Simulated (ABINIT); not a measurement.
# Rb (Im-3m): electron-phonon coupling, part 3 of 5

How strong is the electron-phonon coupling in Rb (Im-3m)?

ABINIT 10.8.3; DFT LDA, scalar-relativistic, plane waves, PseudoDojo norm-conserving pseudopotentials.

So far. Step 3 (Relaxing the cell and atoms): The volume changes by -11.6 % in this run and stands -11.6 % from the first cell. Step 4 (Ground state): The cell stands at -1.0 GPa: the relaxation ran with a smoothed and higher cutoff, and the difference is a stress of the finite basis. The relaxed cell has a = 5.379 Å (conventional setting).

The database entry behind the starting cell lists a temperature near 78 K, so it need not match the best structure at ambient conditions.

## (7) Interpolated phonon bands

anaddb transforms the dynamical matrices to force constants and back along the path; points of the mesh come back as solved, but for the sum rule and, in polar crystals, the LO-TO term at Γ; the rest is interpolation.

anaddb.abi

```
ddb_filepath "all_DDB"
output_file "anaddb.abo"
outdata_prefix "anaddb"
ifcflag 1
ngqpt 4 4 4
nqshft 1
q1shft 0.0 0.0 0.0
asr 1
chneut 0
dipdip 0
dipquad 0
quadquad 0
enunit 0
eivec 0
nph1l 62
qph1l 
    0.0 0.0 0.0 1.0
    0.05 -0.05 0.05 1.0
    0.1 -0.1 0.1 1.0
    0.15 -0.15 0.15 1.0
    0.2 -0.2 0.2 1.0
    0.25 -0.25 0.25 1.0
    0.3 -0.3 0.3 1.0
    0.35 -0.35 0.35 1.0
    0.4 -0.4 0.4 1.0
    0.45 -0.45 0.45 1.0
    0.5 -0.5 0.5 1.0
    0.45 -0.45 0.5 1.0
    0.4 -0.4 0.5 1.0
    0.35 -0.35 0.5 1.0
    0.3 -0.3 0.5 1.0
    0.25 -0.25 0.5 1.0
    0.2 -0.2 0.5 1.0
    0.15 -0.15 0.5 1.0
    0.1 -0.1 0.5 1.0
    0.05 -0.05 0.5 1.0
    0.0 0.0 0.5 1.0
    0.0 0.0 0.45 1.0
    0.0 0.0 0.4 1.0
    0.0 0.0 0.35 1.0
    0.0 0.0 0.3 1.0
    0.0 0.0 0.25 1.0
    0.0 0.0 0.2 1.0
    0.0 0.0 0.15 1.0
    0.0 0.0 0.1 1.0
    0.0 0.0 0.05 1.0
    0.0 0.0 0.0 1.0
    0.025 0.025 0.025 1.0
    0.05 0.05 0.05 1.0
    0.075 0.075 0.075 1.0
    0.1 0.1 0.1 1.0
    0.125 0.125 0.125 1.0
    0.15 0.15 0.15 1.0
    0.175 0.175 0.175 1.0
    0.2 0.2 0.2 1.0
    0.225 0.225 0.225 1.0
    0.25 0.25 0.25 1.0
    0.275 0.175 0.275 1.0
    0.3 0.1 0.3 1.0
    0.325 0.025 0.325 1.0
    0.35 -0.05 0.35 1.0
    0.375 -0.125 0.375 1.0
    0.4 -0.2 0.4 1.0
    0.425 -0.275 0.425 1.0
    0.45 -0.35 0.45 1.0
    0.475 -0.425 0.475 1.0
    0.5 -0.5 0.5 1.0
    0.25 0.25 0.25 1.0
    0.225 0.225 0.275 1.0
    0.2 0.2 0.3 1.0
    0.175 0.175 0.325 1.0
    0.15 0.15 0.35 1.0
    0.125 0.125 0.375 1.0
    0.1 0.1 0.4 1.0
    0.075 0.075 0.425 1.0
    0.05 0.05 0.45 1.0
    0.025 0.025 0.475 1.0
    0.0 0.0 0.5 1.0
```

mrgddb.in

```
all_DDB
merged
8
dfpt_gammao_DDB
dfpt_qo_DS1_DDB
dfpt_qo_DS2_DDB
dfpt_qo_DS3_DDB
dfpt_qo_DS4_DDB
dfpt_qo_DS5_DDB
dfpt_qo_DS6_DDB
dfpt_qo_DS7_DDB
```

Run with:

```console
$ mrgddb < mrgddb.in > mrgddb.log
$ OMP_NUM_THREADS=1 anaddb anaddb.abi > anaddb.log
```

Numbers of over 12 decimals in the logs are rounded to 6 here.

anaddb.abo, the main output file:

```text
[banners, grids, parts of the stress and lines that vanish by symmetry left out]
-outvars_anaddb: echo values of input variables ----------------------

 Flags :
[...]
Phonon wavevector (reduced coordinates) :  0.00000  0.00000  0.00000
 Phonon energies in Hartree :
[...]
Phonon frequencies in cm-1    :
-  0.000000E+00  0.000000E+00  0.000000E+00
[...]
Phonon wavevector (reduced coordinates) :  0.05000 -0.05000  0.05000
 Phonon energies in Hartree :
[...]
Phonon frequencies in cm-1    :
-  6.822071E+00  6.822071E+00  8.722601E+00
[...]
Phonon wavevector (reduced coordinates) :  0.10000 -0.10000  0.10000
 Phonon energies in Hartree :
[...]
Phonon frequencies in cm-1    :
-  1.364407E+01  1.364407E+01  1.709196E+01
[...]
Phonon wavevector (reduced coordinates) :  0.15000 -0.15000  0.15000
 Phonon energies in Hartree :
[...]
Phonon frequencies in cm-1    :
-  2.037235E+01  2.037235E+01  2.475873E+01
  Phonon wavevector (reduced coordinates) :  0.20000 -0.20000  0.20000
 Phonon energies in Hartree :
[...]
Phonon frequencies in cm-1    :
-  2.680848E+01  2.680848E+01  3.141894E+01
  Phonon wavevector (reduced coordinates) :  0.25000 -0.25000  0.25000
 Phonon energies in Hartree :
[...]
Phonon frequencies in cm-1    :
-  3.271493E+01  3.271493E+01  3.688399E+01
  Phonon wavevector (reduced coordinates) :  0.30000 -0.30000  0.30000
 Phonon energies in Hartree :
[...]
Phonon frequencies in cm-1    :
-  3.788442E+01  3.788442E+01  4.112593E+01
  Phonon wavevector (reduced coordinates) :  0.35000 -0.35000  0.35000
 Phonon energies in Hartree :
[...]
Phonon frequencies in cm-1    :
-  4.215479E+01  4.215479E+01  4.424930E+01
  Phonon wavevector (reduced coordinates) :  0.40000 -0.40000  0.40000
 Phonon energies in Hartree :
[...]
Phonon frequencies in cm-1    :
-  4.537830E+01  4.537830E+01  4.639852E+01
  Phonon wavevector (reduced coordinates) :  0.45000 -0.45000  0.45000
 Phonon energies in Hartree :
[...]
Phonon frequencies in cm-1    :
-  4.740152E+01  4.740152E+01  4.767008E+01
  Phonon wavevector (reduced coordinates) :  0.50000 -0.50000  0.50000
 Phonon energies in Hartree :
[...]
Phonon frequencies in cm-1    :
-  4.809356E+01  4.809356E+01  4.809356E+01
  Phonon wavevector (reduced coordinates) :  0.45000 -0.45000  0.50000
 Phonon energies in Hartree :
[...]
Phonon frequencies in cm-1    :
-  4.743688E+01  4.774757E+01  4.819289E+01
  Phonon wavevector (reduced coordinates) :  0.40000 -0.40000  0.50000
 Phonon energies in Hartree :
[...]
Phonon frequencies in cm-1    :
-  4.550370E+01  4.673789E+01  4.848806E+01
  Phonon wavevector (reduced coordinates) :  0.35000 -0.35000  0.50000
 Phonon energies in Hartree :
[...]
Phonon frequencies in cm-1    :
-  4.239969E+01  4.514409E+01  4.896710E+01
[...]
Phonon wavevector (reduced coordinates) :  0.17500  0.17500  0.32500
 Phonon energies in Hartree :
[...]
Phonon frequencies in cm-1    :
-  2.963254E+01  3.776365E+01  4.617537E+01
  Phonon wavevector (reduced coordinates) :  0.15000  0.15000  0.35000
 Phonon energies in Hartree :
[...]
Phonon frequencies in cm-1    :
-  2.614514E+01  3.685378E+01  4.799192E+01
  Phonon wavevector (reduced coordinates) :  0.12500  0.12500  0.37500
 Phonon energies in Hartree :
[...]
Phonon frequencies in cm-1    :
-  2.255607E+01  3.578149E+01  4.951645E+01
  Phonon wavevector (reduced coordinates) :  0.10000  0.10000  0.40000
 Phonon energies in Hartree :
[...]
Phonon frequencies in cm-1    :
-  1.893870E+01  3.463623E+01  5.075141E+01
  Phonon wavevector (reduced coordinates) :  0.07500  0.07500  0.42500
 Phonon energies in Hartree :
[...]
Phonon frequencies in cm-1    :
-  1.540973E+01  3.353426E+01  5.170201E+01
  Phonon wavevector (reduced coordinates) :  0.05000  0.05000  0.45000
 Phonon energies in Hartree :
[...]
Phonon frequencies in cm-1    :
-  1.218464E+01  3.260876E+01  5.237468E+01
  Phonon wavevector (reduced coordinates) :  0.02500  0.02500  0.47500
 Phonon energies in Hartree :
[...]
Phonon frequencies in cm-1    :
-  9.700489E+00  3.198878E+01  5.277543E+01
  Phonon wavevector (reduced coordinates) :  0.00000  0.00000  0.50000
 Phonon energies in Hartree :
[...]
Phonon frequencies in cm-1    :
-  8.707216E+00  3.177022E+01  5.290851E+01
-
```

Elapsed: 0.55 s, on 1 thread of Arm Neoverse V2, shared host.

Read from the output:

```yaml
lowest_frequency_on_the_path: 0 cm⁻¹
```

Anaddb. The phonon branches at the labelled points (cm⁻¹):

```tsv
point	branch 1	branch 2	branch 3
Γ	0	0	0
halfway	33	33	37
H	48	48	48
halfway	33	41	50
N	9	32	53
halfway	6	22	36
Γ	0	0	0
halfway	20	20	42
P	39	39	39
halfway	25	47	47
H	48	48	48
jump to P	39	39	39
halfway	23	36	50
N	9	32	53
```

The phonon branches as a text plot (rows in cm⁻¹):

```
     52 |                 *****                               ***
     50 |             ****     *
     47 |         *****         *            **      ******  *
     45 |        **   **                    *      **       *
     43 |        *     **                      *  *     *
     41 |       *        *                 *     *         *
     39 |       *       * *                     *      *   **
     36 |     **                 *        *    *           * *
     34 |                * *                                  *
     32 |    ***            ***               *  *    *        **
     30 |                      *  *                         *
     28 |    *            *     *        *   *    *
     25 |   *                               *        *       *
     23 |                        * *
     21 |   *                              *       **
     19 |                         *     *                     *
     17 |  *               *              *
     14 |  *                       **
     12 |                   *            *                     *
     10 |                           *  *                        *
      8 | *                  ****    *  *
      6 |                        **  *
      3 |                          **  *
      1 |*                           **
         Γ           H       N        Γ         P        H|P    N
```

All branches are real along the path.

## (8) Density of states

Sums over the zone need many more wavevectors than were solved, so the interpolation is sampled on a dense mesh.

anaddb.abi

```
ddb_filepath "all_DDB"
output_file "anaddb.abo"
outdata_prefix "anaddb"
ifcflag 1
ngqpt 4 4 4
nqshft 1
q1shft 0.0 0.0 0.0
asr 1
chneut 0
dipdip 0
dipquad 0
quadquad 0
prtdos 2
ng2qpt 12 12 12
dosdeltae 4.5563e-06
ntemper 11
temperinc 100.0
tempermin 0.0
```

Run with:

```console
$ OMP_NUM_THREADS=1 anaddb anaddb.abi > anaddb.log
```

anaddb.abo, the main output file:

```text
[banners, grids, parts of the stress and lines that vanish by symmetry left out]
-outvars_anaddb: echo values of input variables ----------------------

 Flags :
     ifcflag         1
 Miscellaneous information :
         asr         1
      chneut         0
 Interatomic Force Constants Inputs :
      dipdip         0
     dipquad         0
    quadquad         0
      ifcana         0
      ifcout         0
 Description of grid 1 :
        brav         1
       ngqpt         4         4         4
      nqshft         1
      q1shft
                     0.00000000E+00  0.00000000E+00  0.00000000E+00
 Phonon DOS information :
   dosdeltae  4.55630000E-06
    dossmear  4.55633525E-06
 Description of grid 2 (Fourier interp. or BZ sampling):
      ng2qpt        12        12        12
      ngrids         4
      q2shft         0.00000000E+00  0.00000000E+00  0.00000000E+00

================================================================================

 read the DDB information and perform some checks

  ==== Info on the Cryst% object ====
 Real(R)+Recip(G) space primitive vectors, cartesian coordinates (Bohr,Bohr^-1):
 R(1)= -5.0820398  5.0820398  5.0820398  G(1)=  0.0000000  0.0983857  0.0983857
 R(2)=  5.0820398 -5.0820398  5.0820398  G(2)=  0.0983857  0.0000000  0.0983857
 R(3)=  5.0820398  5.0820398 -5.0820398  G(3)=  0.0983857  0.0983857  0.0000000
 Unit cell volume ucvol=  5.2501799E+02 bohr^3
 Angles (23,13,12)=  1.09471221E+02  1.09471221E+02  1.09471221E+02 degrees
 Time-reversal symmetry is present
 Reduced atomic positions [iatom, xred, symbol]:
    1)    0.0000000  0.0000000  0.0000000  Rb

 DDB file with 8 blocks has been read.

================================================================================

 Calculation of the interatomic forces

       Homogeneous q point set in the B.Z.
 Grid q points  :       64
  1)   0.00000000E+00  0.00000000E+00  0.00000000E+00
  2)   2.50000000E-01  0.00000000E+00  0.00000000E+00
  3)   5.00000000E-01  0.00000000E+00  0.00000000E+00
  4)  -2.50000000E-01  0.00000000E+00  0.00000000E+00
  5)   0.00000000E+00  2.50000000E-01  0.00000000E+00
  6)   2.50000000E-01  2.50000000E-01  0.00000000E+00
  7)   5.00000000E-01  2.50000000E-01  0.00000000E+00
  8)  -2.50000000E-01  2.50000000E-01  0.00000000E+00
  9)   0.00000000E+00  5.00000000E-01  0.00000000E+00
 10)   2.50000000E-01  5.00000000E-01  0.00000000E+00
 11)   5.00000000E-01  5.00000000E-01  0.00000000E+00
 12)  -2.50000000E-01  5.00000000E-01  0.00000000E+00
 13)   0.00000000E+00 -2.50000000E-01  0.00000000E+00
 14)   2.50000000E-01 -2.50000000E-01  0.00000000E+00
[...]
58)   2.50000000E-01  5.00000000E-01 -2.50000000E-01
 59)   5.00000000E-01  5.00000000E-01 -2.50000000E-01
 60)  -2.50000000E-01  5.00000000E-01 -2.50000000E-01
 61)   0.00000000E+00 -2.50000000E-01 -2.50000000E-01
 62)   2.50000000E-01 -2.50000000E-01 -2.50000000E-01
 63)   5.00000000E-01 -2.50000000E-01 -2.50000000E-01
 64)  -2.50000000E-01 -2.50000000E-01 -2.50000000E-01

 The interatomic forces have been obtained

================================================================================

 Calculation of phonon density of states

 Average speed of sound partial sums:     0.4822231977E-03 (at units)
-                                   =           1.0550 [km/s]

 Debye frequency from partial sums:     0.2329916513E-03 (Ha)
-                                 =     0.1533011422E+01 (THz)
-Debye temperature from partial sums:     0.7357294447E+02 (K)

 Average speed of sound:     0.2593795550E-03 (at units)
-                      =           0.5674 [km/s]

 Debye frequency from DOS:     0.1253221975E-03 (Ha)
-                        =     0.8245804478E+00 (THz)
-Debye temperature from DOS:     0.3957362002E+02 (K)

-
```

Elapsed: 0.51 s, on 1 thread.

Read from the output:

| Quantity | Value |
| --- | --- |
| share of modes beyond 3i cm⁻¹ on the dense interpolated mesh | 0 |
| zero-point energy per atom | 6.14 meV |
| heat capacity at 300 K | 24.88 J/(mol atoms K) |
| vibrational entropy at 300 K | 73.20 J/(mol atoms K) |

The phonon density of states has structure finer than the step of the table below, so its rows give means over 5 cm⁻¹, whole bins alone (the curve runs from -30 to 83 cm⁻¹). Peaks (cm⁻¹: height): 21.0: 0.0776, 34.0: 0.0821, 49.0: 0.157.

Tetrahedra. Table of phonon density of states by wavenumber; means over each step:

wavenumber (cm⁻¹), phonon density of states (1/cm⁻¹/cell) and a bar:
```
       -5      0.000 
        0      0.000 
        5      0.004 #
       10      0.027 ########
       15      0.051 ################
       20      0.068 ######################
       25      0.056 ##################
       30      0.064 ####################
       35      0.080 #########################
       40      0.067 #####################
       45      0.078 #########################
       50      0.095 ##############################
       55      0.002 #
       60      0.000
```

Harmonic thermodynamic functions per atom, summed over the density of states scaled to three modes an atom; melting is ignored. Thermodynamic functions:

```tsv
T (K)	F_vib (meV/atom)	S (J/mol-atom/K)	C_V (J/mol-atom/K)
0	6.14	0	0
50	-1.28	29.51	22.95
100	-21.3	46.03	24.42
200	-78.86	63.12	24.81
300	-149.8	73.2	24.88
400	-229.6	80.36	24.91
500	-315.9	85.92	24.92
600	-407.4	90.47	24.93
700	-503.2	94.31	24.93
800	-602.7	97.64	24.93
900	-705.4	100.6	24.94
1000	-811	103.2	24.94
```

At 300 K the heat capacity has reached 100 % of the Dulong-Petit value.

## (9) Levels on a dense mesh

The coupling is a sum over pairs of states at the Fermi level and needs a much denser mesh than the density does.

nscf.abi

```
# bands on a dense mesh
iscf -2
getden_filepath "gso_DEN"
tolwfr 1.0d-16
nbdbuf 2
prtwf 1

# basis, mesh and filling
ecut 17.0
ngkpt 16 16 16
nshiftk 1
shiftk 0.0 0.0 0.0
istwfk *1
occopt 7
tsmear 0.01
nband 10
nstep 100
diemac 1000000.0
prtebands 0
prtgsr 0

# cell and atoms
acell 3*1.0 Angstrom
rprim 
    -2.689299662 2.689299662 2.689299662
    2.689299662 -2.689299662 2.689299662
    2.689299662 2.689299662 -2.689299662
ntypat 1
znucl 37
natom 1
typat 1
xred 
    0.0 0.0 0.0
pp_dirpath "./pseudo"
pseudos "Rb.upf"
```

Run with:

```console
$ OMP_NUM_THREADS=1 mpirun -n 4 abinit nscf.abi > nscf.log
```

nscf.abo, the main output file:

```text
[banners, grids, parts of the stress and lines that vanish by symmetry left out]
- input  file    -> nscf.abi
- output file    -> nscf.abo
- root for input  files -> nscfi
[...]
Symmetries : space group Im -3 m (#229); Bravais cI (body-center cubic)
[...]
mpw =        1779          nfft =       46656          nkpt =         145
[...]
== DATASET  1 ==================================================================
[...]
cutoff_energies: {ecut:  17.0, pawecutdg:  -1.0, }
[...]
-outvars: echo values of variables after computation
            acell      1.8897261259E+00  1.8897261259E+00  1.8897261259E+00 Bohr
================================================================================
```

It took 12 s on 4 MPI ranks.

(Continued in part 4 of 5.)

[Host names and launcher messages were left out of these logs when they were recorded.]

[Logs are printed without paths, hosts, clocks, repeated set-up lines and the standing remarks that a program may print on its own settings, such as how far it seeks lower states.]

[Hosts, paths, dates, database ids (printed as entryN), source tags and the programs' standing remarks are cut or masked in the printed files.]
